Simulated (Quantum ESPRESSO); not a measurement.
# GaP under uniaxial strain along [110], part 2 of 3

How do the gap, the valleys and the masses of GaP change under stress along [110]? The cell was relaxed beforehand at this level; its volume lies 1.1 % under that of the starting entry.

Quantum ESPRESSO 7.5; DFT PBEsol, scalar-relativistic, plane waves, GBRV ultrasoft pseudopotentials.

So far, gap (eV): step 4 (band edges, strain +0 %) 1.49; step 6 (strain -0.005) 1.45; step 8 (strain 0.005) 1.45.

### Step 9. Cell, strain -1 %

The cell differs from the one that the last finished run ended in (c 3.859 → 3.801 Å, α 59.8 → 60.3°, β 59.8 → 60.3°; other edges change by under 0.2 %).

relax.in

```
 &control
    calculation='relax',
    prefix='x',
    outdir='./tmp',
    pseudo_dir='./pseudo',
    tprnfor=.true.,
    tstress=.true.,
    forc_conv_thr=1.5d-04,
    etot_conv_thr=1.0d-06,
    nstep=40,
 /
 &system
    ibrav=0,
    nat=2,
    ntyp=2,
    ecutwfc=45.0,
    ecutrho=270.0,
    occupations='smearing',
    smearing='gaussian',
    degauss=0.001,
 /
 &electrons
    conv_thr=1.0d-10,
    mixing_beta=0.7,
    electron_maxstep=100,
 /
 &ions
 /
ATOMIC_SPECIES
 Ga     69.7230  Ga.upf
 P      30.9738  P.upf
CELL_PARAMETERS angstrom
    -0.013802348    2.701527190    2.726491845
     2.701527190   -0.013802348    2.726491845
     2.687724842    2.687724842    0.000000000
ATOMIC_POSITIONS crystal
 Ga     0.000000000   0.000000000   0.000000000
 P      0.750000000   0.750000000   0.750000000
K_POINTS automatic
 8 8 8 0 0 0
```

Run with:

```console
$ OMP_NUM_THREADS=1 mpirun -n 3 pw.x -nk 3 -in relax.in > relax.out
```

Output:

```text
[banner, memory and clock lines left out]
Program PWSCF v.7.5

     Message from routine setup:
     using ibrav=0 with symmetry is DISCOURAGED, use correct ibrav instead

     G-vector sticks info

     bravais-lattice index     =            0
     lattice parameter (alat)  =       7.2532  a.u.
     unit-cell volume          =     268.5580 (a.u.)^3
     number of atoms/cell      =            2
     number of atomic types    =            2
[...]
bfgs converged in   4 scf cycles and   3 bfgs steps
     (criteria: energy <  1.0E-06 Ry, force <  1.5E-04 Ry/Bohr)

     End of BFGS Geometry Optimization

     Final energy             =    -430.5308493884 Ry

     File ./tmp/x.bfgs deleted, as requested
Begin final coordinates

ATOMIC_POSITIONS (crystal)
Ga               0.0007421881        0.0007421881       -0.0007421881
P                0.7492578119        0.7492578119        0.7507421881
End final coordinates

     XML data file, charge density, pseudopotentials, collected wavefunctions
[key lines of the parts left out:]
!    total energy              =    -430.53084939 Ry
the Fermi energy is     8.8566 ev
convergence has been achieved in   5 iterations
```

Run time: 37 s. Hardware: 3 MPI ranks of Intel Xeon at 2.80GHz (Skylake/Cascade Lake), shared host; peak memory 0.1 GiB; 1.8 min of CPU time.

Hardly anything moved in the relaxation; the energy changed by under 0.2 meV an atom.

With a free strain of +0.02 % and +0.43 %, built into this cell, the stress on the free axes is gone.

### Step 10. Band edges, strain -1 %

bands.in

```
 &control
  verbosity = 'high'
    calculation='bands',
    prefix='x',
    outdir='./tmp',
    pseudo_dir='./pseudo',
 /
 &system
  nbnd = 20
    ibrav=0,
    nat=2,
    ntyp=2,
    ecutwfc=45.0,
    ecutrho=270.0,
    occupations='smearing',
    smearing='gaussian',
    degauss=0.001,
 /
 &electrons
  diago_full_acc = .true.
  diago_thr_init = 1.0d-9
    conv_thr=1.0d-10,
    mixing_beta=0.7,
    electron_maxstep=100,
 /
 ATOMIC_SPECIES
 Ga     69.7230  Ga.upf
 P      30.9738  P.upf
CELL_PARAMETERS angstrom
    -0.013802348    2.701527190    2.726491845
     2.701527190   -0.013802348    2.726491845
     2.687724842    2.687724842    0.000000000
ATOMIC_POSITIONS crystal
 Ga     0.000742188   0.000742188  -0.000742188
 P      0.749257812   0.749257812   0.750742188
K_POINTS crystal
 265
   0.500000000  0.500000000  0.000000000 1
   0.499912132  0.517198456  0.017110588 1
   0.517198456  0.499912132  0.017110588 1
   0.517357386  0.517357386  0.000000000 1
   0.512099013  0.512099013  0.024198025 1
   0.487776723  0.512223277  0.000000000 1
   0.512211393  0.524434671  0.012099013 1
   0.487664342  0.499887620  0.012099013 1
      [... 257 more points cut here ...]
```

Run with:

```console
$ OMP_NUM_THREADS=1 mpirun -n 3 pw.x -nk 3 -in bands.in > bands.out
```

Output:

```text
[banner, memory and clock lines left out]
Program PWSCF v.7.5

     Atomic positions and unit cell read from directory:
     ./tmp/x.save/

     Message from routine setup:
     using ibrav=0 with symmetry is DISCOURAGED, use correct ibrav instead

     G-vector sticks info

     bravais-lattice index     =            0
     lattice parameter (alat)  =       7.2532  a.u.
     unit-cell volume          =     268.5580 (a.u.)^3
     number of atoms/cell      =            2
     number of atomic types    =            2
     number of electrons       =        24.00
[...]
19.0737  20.1571  20.7880  20.8231

          k = 0.0000 0.0244 0.7039 (  1364 PWs)   bands (ev):

[...]
19.0737  20.1571  20.7880  20.8231

          k = 0.0000 0.0000 0.7283 (  1367 PWs)   bands (ev):

[...]
18.9937  20.2003  20.8155  20.8435

     [... levels at further points cut ...]
          k =-0.3288-0.3852 0.3237 (  1375 PWs)   bands (ev):

   -86.0154 -86.0150 -86.0130  -6.7568  -6.6381  -6.6366  -6.5519  -6.5481
    -2.6077   1.1073   6.5445   6.6417   9.5992  12.4229  12.5429  16.0219
    18.4444  19.4613  19.6124  21.1631

     XML data file, pseudopotentials, collected wavefunctions
```

The job ended after 29 s (3 MPI ranks; peak memory 0.1 GiB).

Principal masses from central differences at 0.008 and 0.03 1/Å; none where several bands meet, where no mass tensor could be fitted or where the gap at the point is too small for a parabola; 0.04 and 0.08 1/Å away from Γ, extrapolated to zero step, since the plane-wave count jumps with k. Band extrema:

```tsv
band	point	k1	k2	k3	valleys in the zone	degeneracy	E - E_VBM (eV)	direct gap there (eV)	m1 (m_e)	m2 (m_e)	m3 (m_e)	DOS mass of one valley (m_e)	conductivity mass (m_e)	non-parabolicity (1/eV)
conduction	(0.5,0.5,0)	0.5	0.5	0	1	1	1.436	4.158	-	-	-	-	-	-
conduction	(0,0.5,0.5)	0	0.5	0.5	2	1	1.399	4.248	-	-	-	-	-	-
conduction	(0,0.5,0)	0	0.5	0	2	1	1.62	2.751	0.129	0.138	1.81	0.318	0.193	-
valence	Γ	0	0	0	1	1	0	1.814	0.0889	0.374	2.79	0.453	0.21	6.3
conduction	(0,0,0.5)	0	0	0.5	2	1	1.52	2.738	0.13	0.134	1.79	0.315	0.191	-
```

The gap is 1.399 eV, -93 meV against the first member of the series. An edge has no usable curvature at the listed point, so the true extremum may lie a little off it.

### Step 11. Cell, strain +1 %

The cell differs from the one that the last finished run ended in (c 3.801 → 3.878 Å, α 60.3 → 59.7°, β 60.3 → 59.7°; other edges change by under 0.2 %).

relax.in: that of step 9 with these lines changed.

```diff
@@ -32,5 +32,5 @@
 CELL_PARAMETERS angstrom
-    -0.013802348    2.701527190    2.726491845
-     2.701527190   -0.013802348    2.726491845
-     2.687724842    2.687724842    0.000000000
+     0.013988560    2.728033754    2.702517423
+     2.728033754    0.013988560    2.702517423
+     2.742022314    2.742022314    0.000000000
 ATOMIC_POSITIONS crystal
```

Run with:

```console
$ OMP_NUM_THREADS=1 mpirun -n 3 pw.x -nk 3 -in relax.in > relax.out
```

Output:

```text
[banner, memory and clock lines left out]
Program PWSCF v.7.5

     Message from routine setup:
     using ibrav=0 with symmetry is DISCOURAGED, use correct ibrav instead

     G-vector sticks info

     bravais-lattice index     =            0
     lattice parameter (alat)  =       7.2566  a.u.
     unit-cell volume          =     271.4458 (a.u.)^3
     number of atoms/cell      =            2
     number of atomic types    =            2
[...]
bfgs converged in   4 scf cycles and   3 bfgs steps
     (criteria: energy <  1.0E-06 Ry, force <  1.5E-04 Ry/Bohr)

     End of BFGS Geometry Optimization

     Final energy             =    -430.5309441516 Ry

     File ./tmp/x.bfgs deleted, as requested
Begin final coordinates

ATOMIC_POSITIONS (crystal)
Ga              -0.0007353609       -0.0007353609        0.0007353609
P                0.7507353609        0.7507353609        0.7492646391
End final coordinates

     XML data file, charge density, pseudopotentials, collected wavefunctions
[key lines of the parts left out:]
!    total energy              =    -430.53094415 Ry
the Fermi energy is     8.6356 ev
convergence has been achieved in   4 iterations
```

It took 32 s on 3 MPI ranks; peak memory 0.1 GiB.

With a free strain of -0.03 % and -0.46 %, built into this cell, the stress on the free axes is gone.

### Step 12. Band edges, strain +1 %

bands.in

```
 &control
  verbosity = 'high'
    calculation='bands',
    prefix='x',
    outdir='./tmp',
    pseudo_dir='./pseudo',
 /
 &system
  nbnd = 20
    ibrav=0,
    nat=2,
    ntyp=2,
    ecutwfc=45.0,
    ecutrho=270.0,
    occupations='smearing',
    smearing='gaussian',
    degauss=0.001,
 /
 &electrons
  diago_full_acc = .true.
  diago_thr_init = 1.0d-9
    conv_thr=1.0d-10,
    mixing_beta=0.7,
    electron_maxstep=100,
 /
 ATOMIC_SPECIES
 Ga     69.7230  Ga.upf
 P      30.9738  P.upf
CELL_PARAMETERS angstrom
     0.013988560    2.728033754    2.702517423
     2.728033754    0.013988560    2.702517423
     2.742022314    2.742022314    0.000000000
ATOMIC_POSITIONS crystal
 Ga    -0.000735361  -0.000735361   0.000735361
 P      0.750735361   0.750735361   0.749264639
K_POINTS crystal
 212
   0.500000000  0.500000000  0.000000000 1
   0.500089054  0.517367202  0.017456256 1
   0.517367202  0.500089054  0.017456256 1
   0.517204760  0.517204760  0.000000000 1
   0.512343437  0.512343437  0.024686874 1
   0.487782504  0.512217496  0.000000000 1
   0.512228573  0.524446069  0.012343437 1
   0.487897368  0.500114864  0.012343437 1
      [... 204 more points cut here ...]
```

Run with:

```console
$ OMP_NUM_THREADS=1 mpirun -n 3 pw.x -nk 3 -in bands.in > bands.out
```

Output:

```text
[banner, memory and clock lines left out]
Program PWSCF v.7.5

     Atomic positions and unit cell read from directory:
     ./tmp/x.save/

     Message from routine setup:
     using ibrav=0 with symmetry is DISCOURAGED, use correct ibrav instead

     G-vector sticks info

     bravais-lattice index     =            0
     lattice parameter (alat)  =       7.2566  a.u.
     unit-cell volume          =     271.4458 (a.u.)^3
     number of atoms/cell      =            2
     number of atomic types    =            2
     number of electrons       =        24.00
[...]
18.9298  19.9425  20.5984  20.6276

          k = 0.0000 0.0244 0.7105 (  1369 PWs)   bands (ev):

[...]
18.9298  19.9425  20.5984  20.6276

          k = 0.0000 0.0000 0.7349 (  1368 PWs)   bands (ev):

[...]
18.8622  19.9810  20.6245  20.6483

     [... levels at further points cut ...]
          k = 0.0106-0.0106-0.0106 (  1389 PWs)   bands (ev):

   -86.1463 -86.1444 -86.1441  -6.7908  -6.7899  -6.7883  -6.6862  -6.6858
    -4.8484   7.6602   7.7051   7.7477   9.5375  11.4963  11.5404  11.6134
    16.3393  17.3238  17.4903  19.9527

     XML data file, pseudopotentials, collected wavefunctions
```

Run time: 19 s. Hardware: 3 MPI ranks; peak memory 0.1 GiB; 57 s of CPU time.

Principal masses from central differences at 0.008 and 0.03 1/Å; none where several bands meet, where no mass tensor could be fitted or where the gap at the point is too small for a parabola; 0.04 and 0.08 1/Å away from Γ, extrapolated to zero step, since the plane-wave count jumps with k; none for the valence maximum, since another band lies close below it and the curvature changes within a few kT or between the two step lengths. Band extrema:

```tsv
band	point	k1	k2	k3	valleys in the zone	degeneracy	E - E_VBM (eV)	direct gap there (eV)	m1 (m_e)	m2 (m_e)	m3 (m_e)	DOS mass of one valley (m_e)	conductivity mass (m_e)	non-parabolicity (1/eV)
conduction	(0.5,0.5,0)	0.5	0.5	0	1	1	1.396	4.142	-	-	-	-	-	-
conduction	(0,0.5,0.5)	0	0.5	0.5	2	1	1.492	4.233	-	-	-	-	-	-
conduction	(0,0.5,0)	0	0.5	0	2	1	1.512	2.654	0.127	0.136	1.78	0.313	0.19	-
valence	Γ	0	0	0	1	1	0	1.754	-	-	-	-	-	-
```

The gap is 1.396 eV, -97 meV against the first member of the series. An edge has no usable curvature at the listed point, so the true extremum may lie a little off it.

### Step 13. Cell, strain -1.5 %

The cell differs from the one that the last finished run ended in (c 3.878 → 3.782 Å, α 59.7 → 60.5°, β 59.7 → 60.5°; other edges change by under 0.2 %).

relax.in: that of step 11 with these lines changed.

```diff
@@ -32,5 +32,5 @@
 CELL_PARAMETERS angstrom
-     0.013988560    2.728033754    2.702517423
-     2.728033754    0.013988560    2.702517423
-     2.742022314    2.742022314    0.000000000
+    -0.020754860    2.694905335    2.732468047
+     2.694905335   -0.020754860    2.732468047
+     2.674150474    2.674150474    0.000000000
 ATOMIC_POSITIONS crystal
```

Run with:

```console
$ OMP_NUM_THREADS=1 mpirun -n 3 pw.x -nk 3 -in relax.in > relax.out
```

Output:

```text
[banner, memory and clock lines left out]
Program PWSCF v.7.5

     Message from routine setup:
     using ibrav=0 with symmetry is DISCOURAGED, use correct ibrav instead

     G-vector sticks info

     bravais-lattice index     =            0
     lattice parameter (alat)  =       7.2525  a.u.
     unit-cell volume          =     267.8200 (a.u.)^3
     number of atoms/cell      =            2
     number of atomic types    =            2
[...]
bfgs converged in   4 scf cycles and   3 bfgs steps
     (criteria: energy <  1.0E-06 Ry, force <  1.5E-04 Ry/Bohr)

     End of BFGS Geometry Optimization

     Final energy             =    -430.5306608411 Ry

     File ./tmp/x.bfgs deleted, as requested
Begin final coordinates

ATOMIC_POSITIONS (crystal)
Ga               0.0011156575        0.0011156575       -0.0011156575
P                0.7488843425        0.7488843425        0.7511156575
End final coordinates

     XML data file, charge density, pseudopotentials, collected wavefunctions
[key lines of the parts left out:]
!    total energy              =    -430.53066084 Ry
the Fermi energy is     8.9237 ev
convergence has been achieved in   5 iterations
```

Run time: 32 s. Hardware: 3 MPI ranks; peak memory 0.1 GiB.

With a free strain of +0.03 % and +0.65 %, built into this cell, the stress on the free axes is gone.

### Step 14. Band edges, strain -1.5 %

bands.in

```
 &control
  verbosity = 'high'
    calculation='bands',
    prefix='x',
    outdir='./tmp',
    pseudo_dir='./pseudo',
 /
 &system
  nbnd = 20
    ibrav=0,
    nat=2,
    ntyp=2,
    ecutwfc=45.0,
    ecutrho=270.0,
    occupations='smearing',
    smearing='gaussian',
    degauss=0.001,
 /
 &electrons
  diago_full_acc = .true.
  diago_thr_init = 1.0d-9
    conv_thr=1.0d-10,
    mixing_beta=0.7,
    electron_maxstep=100,
 /
 ATOMIC_SPECIES
 Ga     69.7230  Ga.upf
 P      30.9738  P.upf
CELL_PARAMETERS angstrom
    -0.020754860    2.694905335    2.732468047
     2.694905335   -0.020754860    2.732468047
     2.674150474    2.674150474    0.000000000
ATOMIC_POSITIONS crystal
 Ga     0.001115658   0.001115658  -0.001115658
 P      0.748884342   0.748884342   0.751115658
K_POINTS crystal
 265
   0.500000000  0.500000000  0.000000000 1
   0.499867870  0.517156300  0.017024171 1
   0.517156300  0.499867870  0.017024171 1
   0.517395432  0.517395432  0.000000000 1
   0.512037907  0.512037907  0.024075813 1
   0.487775234  0.512224766  0.000000000 1
   0.512206998  0.524431764  0.012037907 1
   0.487606142  0.499830908  0.012037907 1
      [... 257 more points cut here ...]
```

Run with:

```console
$ OMP_NUM_THREADS=1 mpirun -n 3 pw.x -nk 3 -in bands.in > bands.out
```

Output:

```text
[banner, memory and clock lines left out]
Program PWSCF v.7.5

     Atomic positions and unit cell read from directory:
     ./tmp/x.save/

     Message from routine setup:
     using ibrav=0 with symmetry is DISCOURAGED, use correct ibrav instead

     G-vector sticks info

     bravais-lattice index     =            0
     lattice parameter (alat)  =       7.2525  a.u.
     unit-cell volume          =     267.8200 (a.u.)^3
     number of atoms/cell      =            2
     number of atomic types    =            2
     number of electrons       =        24.00
[...]
19.1113  20.2144  20.8318  20.8795

          k = 0.0000 0.0244 0.7023 (  1364 PWs)   bands (ev):

[...]
19.1113  20.2144  20.8318  20.8795

          k =-0.0000-0.0000 0.7267 (  1365 PWs)   bands (ev):

[...]
19.0273  20.2592  20.8577  20.9016

     [... levels at further points cut ...]
          k =-0.3306-0.3870 0.3229 (  1369 PWs)   bands (ev):

   -85.9823 -85.9817 -85.9787  -6.7266  -6.6059  -6.6037  -6.5195  -6.5141
    -2.5697   1.1349   6.5656   6.6622   9.6175  12.4483  12.5641  16.0496
    18.4787  19.4818  19.7037  21.2422

     XML data file, pseudopotentials, collected wavefunctions
```

The job ended after 28 s (3 MPI ranks; peak memory 0.1 GiB).

Principal masses from central differences at 0.008 and 0.03 1/Å; none where several bands meet, where no mass tensor could be fitted or where the gap at the point is too small for a parabola; 0.04 and 0.08 1/Å away from Γ, extrapolated to zero step, since the plane-wave count jumps with k. Band extrema:

```tsv
band	point	k1	k2	k3	valleys in the zone	degeneracy	E - E_VBM (eV)	direct gap there (eV)	m1 (m_e)	m2 (m_e)	m3 (m_e)	DOS mass of one valley (m_e)	conductivity mass (m_e)	non-parabolicity (1/eV)
conduction	(0.5,0.5,0)	0.5	0.5	0	1	1	1.392	4.1	-	-	-	-	-	-
conduction	(0,0.5,0.5)	0	0.5	0.5	2	1	1.35	4.25	-	-	-	-	-	-
conduction	(0,0.5,0)	0	0.5	0	2	1	1.617	2.74	0.127	0.142	1.81	0.319	0.194	-
valence	Γ	0	0	0	1	1	0	1.797	0.0895	0.373	2.82	0.455	0.211	4.1
conduction	(0,0,0.5)	0	0	0.5	2	1	1.469	2.726	0.129	0.135	1.78	0.314	0.191	-
```

The gap is 1.350 eV, -143 meV against the first member of the series. An edge has no usable curvature at the listed point, so the true extremum may lie a little off it.

### Step 15. Cell, strain +1.5 %

The cell differs from the one that the last finished run ended in (c 3.782 → 3.897 Å, α 60.5 → 59.5°, β 60.5 → 59.5°; other edges change by under 0.2 %).

relax.in: that of step 13 with these lines changed.

```diff
@@ -32,5 +32,5 @@
 CELL_PARAMETERS angstrom
-    -0.020754860    2.694905335    2.732468047
-     2.694905335   -0.020754860    2.732468047
-     2.674150474    2.674150474    0.000000000
+     0.020890604    2.734706078    2.696464647
+     2.734706078    0.020890604    2.696464647
+     2.755596682    2.755596682    0.000000000
 ATOMIC_POSITIONS crystal
```

Run with:

```console
$ OMP_NUM_THREADS=1 mpirun -n 3 pw.x -nk 3 -in relax.in > relax.out
```

Output:

```text
[banner, memory and clock lines left out]
Program PWSCF v.7.5

     Message from routine setup:
     using ibrav=0 with symmetry is DISCOURAGED, use correct ibrav instead

     G-vector sticks info

     bravais-lattice index     =            0
     lattice parameter (alat)  =       7.2576  a.u.
     unit-cell volume          =     272.1556 (a.u.)^3
     number of atoms/cell      =            2
     number of atomic types    =            2
[...]
bfgs converged in   4 scf cycles and   3 bfgs steps
     (criteria: energy <  1.0E-06 Ry, force <  1.5E-04 Ry/Bohr)

     End of BFGS Geometry Optimization

     Final energy             =    -430.5308119872 Ry

     File ./tmp/x.bfgs deleted, as requested
Begin final coordinates

ATOMIC_POSITIONS (crystal)
Ga              -0.0010915441       -0.0010915441        0.0010915441
P                0.7510915441        0.7510915441        0.7489084559
End final coordinates

     XML data file, charge density, pseudopotentials, collected wavefunctions
[key lines of the parts left out:]
!    total energy              =    -430.53081199 Ry
the Fermi energy is     8.5931 ev
convergence has been achieved in   5 iterations
```

Wall time 42 s (3 MPI ranks); peak memory 0.1 GiB; 2.1 min of CPU time.

With a free strain of -0.04 % and -0.68 %, built into this cell, the stress on the free axes is gone.

(Continued in part 3 of 3.)

[Launcher and loader lines and one remark on files are left out of these logs.]

[Logs are printed without paths, hosts, clocks, repeated set-up lines and the standing remarks that a program may print on its own settings, such as how far it seeks lower states.]

[Hosts, paths, dates, database ids (printed as entryN), source tags and the programs' standing remarks are cut or masked in the printed files.]
